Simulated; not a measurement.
# Charge state +1 of H_O in LiTaO3 (R3c), part 2 of 2

Aim: the structure, spin and electronic states of H_O in LiTaO3 (R3c) with charge +1. The model is a cell of 80 host atoms with 1 O taken out and 1 H put in.

Plane-wave PAW DFT, PBE; relaxation and single points of a defect supercell at fixed charge in a uniform background.

So far: The starting structure; Relaxation, PBE.

## Step 3: Single point

Level of this step: plane-wave PAW DFT, PBE; single point of a charged defect supercell on the structure relaxed with PBE.

This run also reports how far each state near the gap is spread.

The input, qp1.point/input.yaml:

```yaml
crystal:
  checkpoint: "../qp1.relax_smeared.run"
  host: checkpoint
total_charge: 1
basis:
  ecutwfc: 420
  xc_grid: 2
hamiltonian:
  xc: pbe
kpoints:
  mp_grid: { grid: [1, 1, 1] }
scf:
  occupations: { method: fermi_dirac, width: 0.01 }
  max_iter: 100
output:
  forces: true
  eigenvalues: true
  charged_corrections:
    epsilon: [5.06, 5.06, 5.17]
    static_epsilon: [42.66, 42.66, 37.55]
    defect_position: [0.683364, 0.362231, 0.557159]
  eigenstates: { localisation: true }
  populations: true
  band_densities: [{ bands: [v1, v1] }, { bands: [c1, c1] }]
  write_density: true
  write_potential: true
  volumetric_format: npy
  elf: true
checkpoint:
  read: "../qp1.relax_smeared.run"
  write: "../qp1.point.run"
  compress: false
  write_wavefunctions: false
  write_every: 100000
```

Command:

```sh
dft run input.yaml --threads 4 --pin off --max-ram 7536MiB --backend cpu --events-out ev --progress --plain --runs-dir out
```

Numbers of over 12 decimals in the logs are rounded to 6 here.

What it wrote:

```text
[...]
crystal.checkpoint: the structure is that of <dir>, a `relax` run, at its step 12: its result, under pbe at a charge of 1 e; 80 atoms read, 0 with a starting moment; crystal.structure_sha256 for this input is
[...]
Crystal: 80 atoms, lattice volume = 866.461 Å³
Basis set: ecut = 420 eV, 16993 PW (Γ), exchange–correlation on 150×150×150 points (8 copies of the dense FFT grid, shifted against one another)
Bands: 349, of which v1, the nominal top of the filled ones, is band 269 counted from 1 (268 counted from 0)
Symmetry: 1 space group operations
[...]
k-points: 1
[...]
SCF iter   1: F=—  HF=-188982.383075 eV  |F-HF|=—  |Δ(HF+E_count)|=         —  Δρ=1.80e-6  dr2=3.00e-8  ethr=1.76e-11  ⟨swp⟩=4.0  Hψ=860  notcnv=0
[...]
SCF iter   2: F=-188982.383075 eV  HF=-188982.383075 eV  |F-HF|=3.73e-9  |Δ(HF+E_count)|=   4.25e-9  Δρ=9.71e-7  dr2=1.11e-8  ethr=5.57e-12  ⟨swp⟩=7.0  Hψ=1707  notcnv=0
SCF 1 converged in 2 iterations: F = -188982.383075 eV  dr2 = 1.11e-8
[...]
SCF converged after 2 iterations
Free energy (F): -188982.383075 eV
[...]
Internal energy: -188982.383075 eV  (E = F + TS)
E sigma→0 (E₀):  -188982.383075 eV
Fermi energy:    9.165543 eV
[...]
--- Forces (eV/Å), atoms counted from 1 ---
  atom   1  Li    -0.00039882     0.00001061     0.00075176
  atom   2  Li    -0.00059189    -0.00062012    -0.00157926
  atom   3  Ta    -0.00023274     0.00035854     0.00072725
  [... 11 atoms left out ...]
  atom  15  O      0.00050235    -0.00049837     0.00101645
  [... 26 atoms left out ...]
  atom  42  Li    -0.00015763    -0.00155992    -0.00097106
  [... 6 atoms left out ...]
  atom  49  O      0.00005440     0.00117214     0.00139527
  [... 1 atom left out ...]
  atom  51  Li     0.00154712    -0.00040079    -0.00013355
  [... 2 atoms left out ...]
  atom  54  Ta    -0.00212661     0.00438124     0.00259764
  atom  55  O      0.00099359    -0.00039703    -0.00087793
  atom  56  H     -0.00089772     0.00087175    -0.00249317
  atom  57  O     -0.00080806    -0.00113884    -0.00011376
  atom  58  O     -0.00070508     0.00113050    -0.00070478
  [... 22 atoms left out ...]
  max |Σ_I F_I| component: 3.38e-5 eV/Å
[...]
F Makov-Payne    = n/a  (the rows are of the electrons' constant alone; dft place-levels tells what screens the charge)
[...]
--- Band table (eV) ---
[...]
--- Löwdin populations: 80 sites ---
  site symbol       q [e]
     0     Li      2.2684
     1     Li      2.2659
     2     Ta     11.3387
  [... 11 atoms left out ...]
    14      O      6.7495
  [... 26 atoms left out ...]
    41     Li      2.2725
  [... 6 atoms left out ...]
    48      O      6.7388
  [... 1 atom left out ...]
    50     Li      2.2721
  [... 2 atoms left out ...]
    53     Ta     11.3278
    54      O      6.7514
    55      H      1.3780
    56      O      6.7475
    57      O      6.7484
  [... 22 atoms left out ...]
  spilling = 0.005137 (of n_electrons = 538.000000)
--- Band densities, each state counted as filled ---
  window                                       electrons  max residual (eV)  cut levels
  bands: [v1, v1]                               2.000000            5.9e-10           0
  bands: [c1, c1]                               2.000000             1.4e-5           0
```

Wall time 6.2 s (4 threads of Intel Xeon Platinum 8559C (Emerald Rapids), shared host); peak memory 1.3 GiB; 20 s of CPU time.

States next to the filling edge at the first k-point, on the run's own zero (eigenstates.tsv). The participation number counts the atoms that a state is spread over, of 80; bands count from 0.

| spin | band | energy (eV) | occupation | participation | largest share on | share |
| --- | --- | --- | --- | --- | --- | --- |
| both | 263 | 7.068 | 2.00 | 25.8 | O48 | 0.11 |
| both | 264 | 7.077 | 2.00 | 36.1 | O10 | 0.06 |
| both | 265 | 7.103 | 2.00 | 33.8 | O59 | 0.07 |
| both | 266 | 7.234 | 2.00 | 31.7 | H56 | 0.10 |
| both | 267 | 7.273 | 2.00 | 46.3 | O78 | 0.03 |
| both | 268 | 7.296 | 2.00 | 26.3 | H56 | 0.13 |
| both | 269 | 11.034 | 0.00 | 16.3 | Ta3 | 0.14 |
| both | 270 | 11.142 | 0.00 | 18.9 | Ta3 | 0.13 |
| both | 271 | 11.294 | 0.00 | 29.0 | Ta33 | 0.07 |
| both | 272 | 11.344 | 0.00 | 30.8 | Ta73 | 0.06 |
| both | 273 | 11.374 | 0.00 | 24.4 | Ta74 | 0.08 |

Under PBE at the zone centre alone, the highest filled state is spread over 26 of 80 atoms, and the lowest empty one, 3.74 eV above it, is spread over 16 of 80 atoms.

Valence electrons by atom (Löwdin), nearest atoms first, with the excess over far atoms of the same element, which can also hold differences between inequivalent host sites (the log counts sites from 0):

| atom | distance from the centre (Å) | electrons | excess |
| --- | --- | --- | --- |
| H56 | 0.09 | 1.378 | - |
| Ta3 | 2.11 | 11.339 | 0.071 |
| Ta54 | 2.16 | 11.328 | 0.060 |
| Li42 | 2.22 | 2.272 | 0.004 |
| Li51 | 2.39 | 2.272 | 0.004 |
| O57 | 2.67 | 6.747 | -0.002 |
| O58 | 2.72 | 6.748 | -0.001 |
| O55 | 2.73 | 6.751 | 0.002 |

Smooth density of the highest filled band in the ac plane at fractional y = 0.363, through the centre, with atoms of Li and O and H within 0.45 Å of it.

Ten steps, logarithmic in the rise over the least value, from '0' (0.00 Å⁻³) to '9' (0.24 Å⁻³), each cell a mean:
```
0000012210000000000001110000000
0011000000000000012210000000000
0123310000000000013431000000000
0013420000000000002442100000000
0000100000000000000011000000000
0000000000000000000010000000000
0000000000000000011100000011100
0000000000110000123432000023210
0001221001121000245665310012432
1000354100010220146898641146531
0000255200000332025799853026762
0000144200000122013567764102453
0000012100000000000234543200121
0111000000000000000001222210000
0134200000000000121121000100000
0134410000000000123244200000000
0002200000000000012224320000000
0000001000000000001211220000000
0000000000000000000110000000000
0000100000012100000111000012210
0001331000012200000232100002320
0001364100012210000144200012210
0000255100013531000134200012431
0000145300001331000024310001232
```
Columns run along a (11.0 Å), rows up along c (11.0 Å). Atoms in or near the plane, at fractional coordinates: Li at (0.39, 0.39), O at (0.18, 0.06), Li at (0.39, 0.89), O at (0.18, 0.56), Li at (0.91, 0.38), O at (0.68, 0.06), Li at (0.89, 0.89), O at (0.92, 0.61), H at (0.67, 0.56).

Smooth density of the lowest empty band in the ac plane at fractional y = 0.363, through the centre, with atoms of Li and O and H within 0.45 Å of it.

Ten steps, logarithmic in the rise over the least value, from '0' (0.00 × 1e-2 Å⁻³) to '9' (4.43 × 1e-2 Å⁻³), each cell a mean:
```
0000000000000000245531000000000
0000000000000000023321000000000
0000000000000000000000000000000
0001000000000000000133210000000
1000100000000000000023221100001
1122211200000000000134311110000
0123432552000000011137863011100
0002332565200000012333675201100
1100110466410013321355333201110
1321001245411115775245542001210
1331022223201215899733444201331
2221021011100222799973123210122
1110011000000121268875300110001
0000000000000011024665310000000
0000000000000000000122100000000
0000000000000000000355310000000
0000111100000000123346542000000
0011102321000100135664453200000
0000111332101121014788522210000
0000010022101233202577630000000
0000011000001333321255530000000
1100012100001332221145310000000
0110022100000010232124200000000
0010011000000001355413210000000
```
Columns run along a (11.0 Å), rows up along c (11.0 Å). Atoms in or near the plane, at fractional coordinates: Li at (0.39, 0.39), O at (0.18, 0.06), Li at (0.39, 0.89), O at (0.18, 0.56), Li at (0.91, 0.38), O at (0.68, 0.06), Li at (0.89, 0.89), O at (0.92, 0.61), H at (0.67, 0.56).

Electrostatic potential energy in the ac plane at fractional y = 0.363, through the centre, with atoms of Li and O and H within 0.45 Å of it. With pseudopotentials it is smooth inside the atoms' cores, unlike the true potential.

Ten even steps from '_' (-23 eV) to '@' (13 eV), each cell a mean:
```
@@%%%%%%%%@@%%%%@@@@%%**##%%@@@@@@%%%%%%@@@@%%@@@@%%****##@@@@
@@@@@@@@@@@@@@@@@@@@##--::==%%@@@@@@@@@@@@@@@@@@@@%%++::::**@@
@@@@@@%%%%@@@@@@@@@@%%++....++%%@@@@%%%%@@@@@@@@@@@@##--..--##
@@@@%%++--##@@@@@@@@@@%%**==++%%@@@@**--++%%@@@@@@@@@@##++++##
@@@@@@##====##@@@@@@@@@@@@%%%%@@@@@@%%++--**%%@@@@@@@@@@@@%%%%
@@@@@@%%**++++##%%@@@@@@@@@@@@@@@@@@%%##**++**%%@@@@@@@@@@@@@@
@@@@@@%%##++====**%%@@@@@@@@@@@@@@@@@@%%**++==**%%@@@@@@@@@@@@
@@@@@@@@%%##++==++##%%@@@@@@@@@@@@@@@@@@%%**++++##%%@@@@@@@@@@
%%%%@@%%**##########%%**==**%%%%@@@@@@@@%%%%######%%**==++%%%%
####%%++____--##%%%%@@**..__==%%%%%%@@##--++%%%%%%@@##..__--##
########..____--%%@@@@@@##--==######%%%%--__**@@@@@@@@##--::**
%%########--__..##@@@@@@@@@@%%%%%%%%%%%%%%##%%@@@@@@@@@@@@%%%%
@@@@%%%%%%@@%%%%@@%%####%%@@@@@@@@%%%%@@@@@@@@@@@@%%%%##%%@@@@
@@@@@@@@@@@@@@@@@@%%++::::**%%@@@@@@@@@@@@@@@@@@@@%%**----++%%
@@@@%%##%%@@@@@@@@@@##::__::**@@@@@@%%##%%@@@@@@@@@@%%==..::**
%%@@%%==::**@@@@@@@@@@##==--++%%@@@@##----%%@@@@@@@@@@%%**==++
%%@@@@##--==##@@@@@@@@@@%%%%%%%%@@@@%%**--++%%@@@@@@@@@@@@%%%%
@@@@@@%%##++**##%%@@@@@@@@@@@@@@@@@@%%##**++**##@@@@@@@@@@@@@@
@@@@@@%%##++==++**%%@@@@@@@@@@@@@@@@@@%%**====++##@@@@@@@@@@@@
@@@@@@@@%%##++==++##%%@@@@@@@@@@@@@@@@@@%%**==++**%%@@@@@@@@@@
%%%%@@%%**##########%%**==**%%%%%%@@@@##**####**##%%##==++%%%%
####%%**____::##%%%%@@**..__++####%%##::____++%%%%%%%%--__::##
##**####::____::%%@@@@@@**--==########++______**@@@@@@%%==--**
%%########--__..##@@@@@@@@@@%%%%%%####%%**..__==@@@@@@@@@@%%%%
```
Columns run along a (11.0 Å; values clipped at the 3rd and 97th percentile), rows up along c (11.0 Å). Atoms in or near the plane, at fractional coordinates: Li at (0.39, 0.39), O at (0.18, 0.06), Li at (0.39, 0.89), O at (0.18, 0.56), Li at (0.91, 0.38), O at (0.68, 0.06), Li at (0.89, 0.89), O at (0.92, 0.61), H at (0.67, 0.56).

From the caveats of place-levels on the PBE run of this state at the zone centre alone, each cut to its opening words:

- charge +1: it parts from the run at its places by a charge that spreads by about 3.1 Å along one vector (1.5 Å or more is wide), by its potential at epsilon [5.06, 5.06, [...]
- charge +1: its only k-point is the zone centre, where a defect's energies can be off by tenths of an eV or more
- charge +1: its displacements don't fall off away from the defect: farther atoms stand 0.044 Å off the host's places

## Step 4: Summary of results

| Quantity | Value |
| --- | --- |
| charge | +1 |
| total moment | none, the run has no spin polarisation |
| energy gained in the first finished relaxation of this state as set up | 2.22 eV, from the randomly displaced start |
| largest displacement from the ideal sites | 0.19 Å |
| neighbours of H56 | Ta 2.04, Ta 2.18, Li 2.30, Li 2.39, O 2.68, O 2.72, O 2.74, O 2.78, O 2.78 Å |
| move of H56 off its site | 0.09 Å |
| highest filled state at the first k-point | spread over 26 of 80 atoms |
| lowest empty state at the first k-point | 3.74 eV above it, spread over 16 of 80 atoms |

What this shows: At charge +1 the cell relaxes by 2.22 eV from its start (a figure that depends in part on that start) in its first finished relaxation; after the last one (PBE) atoms stand up to 0.19 Å from the ideal sites; at the first k-point the highest filled state is spread over 26 of 80 atoms and the lowest empty one lies 3.74 eV above it. place-levels (PBE) holds charge +1 at 0 μB. The energy fell by 2.219 eV from the randomly displaced start; against the sites as typed, Ta3 ends farthest off, by 0.19 Å, once the mean shift is taken out. Against a neutral run at the same places, place-levels reads the difference in charge as wide (3.13 Å where it is widest against the cell, wide from 1.48 Å); the carrier so read can be that of either run. Limits: sampling at the zone centre alone can move energies of charged and open-shell states by tenths of an eV or more in cells of this size; PBE makes the gap too small and tends to spread out bound carriers; spin–orbit coupling, which can matter with heavy atoms, is left out.

[Logs are printed without paths, hosts, clocks, repeated set-up lines and the standing remarks that a program may print on its own settings, such as how far it seeks lower states.]

[Hosts, paths, dates, database ids (printed as entryN), source tags and the programs' standing remarks are cut or masked in the printed files.]

[A defect's name tells the site on which it was built; relaxed atoms can leave that site.]

[For some hosts the program warned that the k-mesh of the response run may be too coarse for force constants and the static dielectric constant; such warnings are not shown here.]
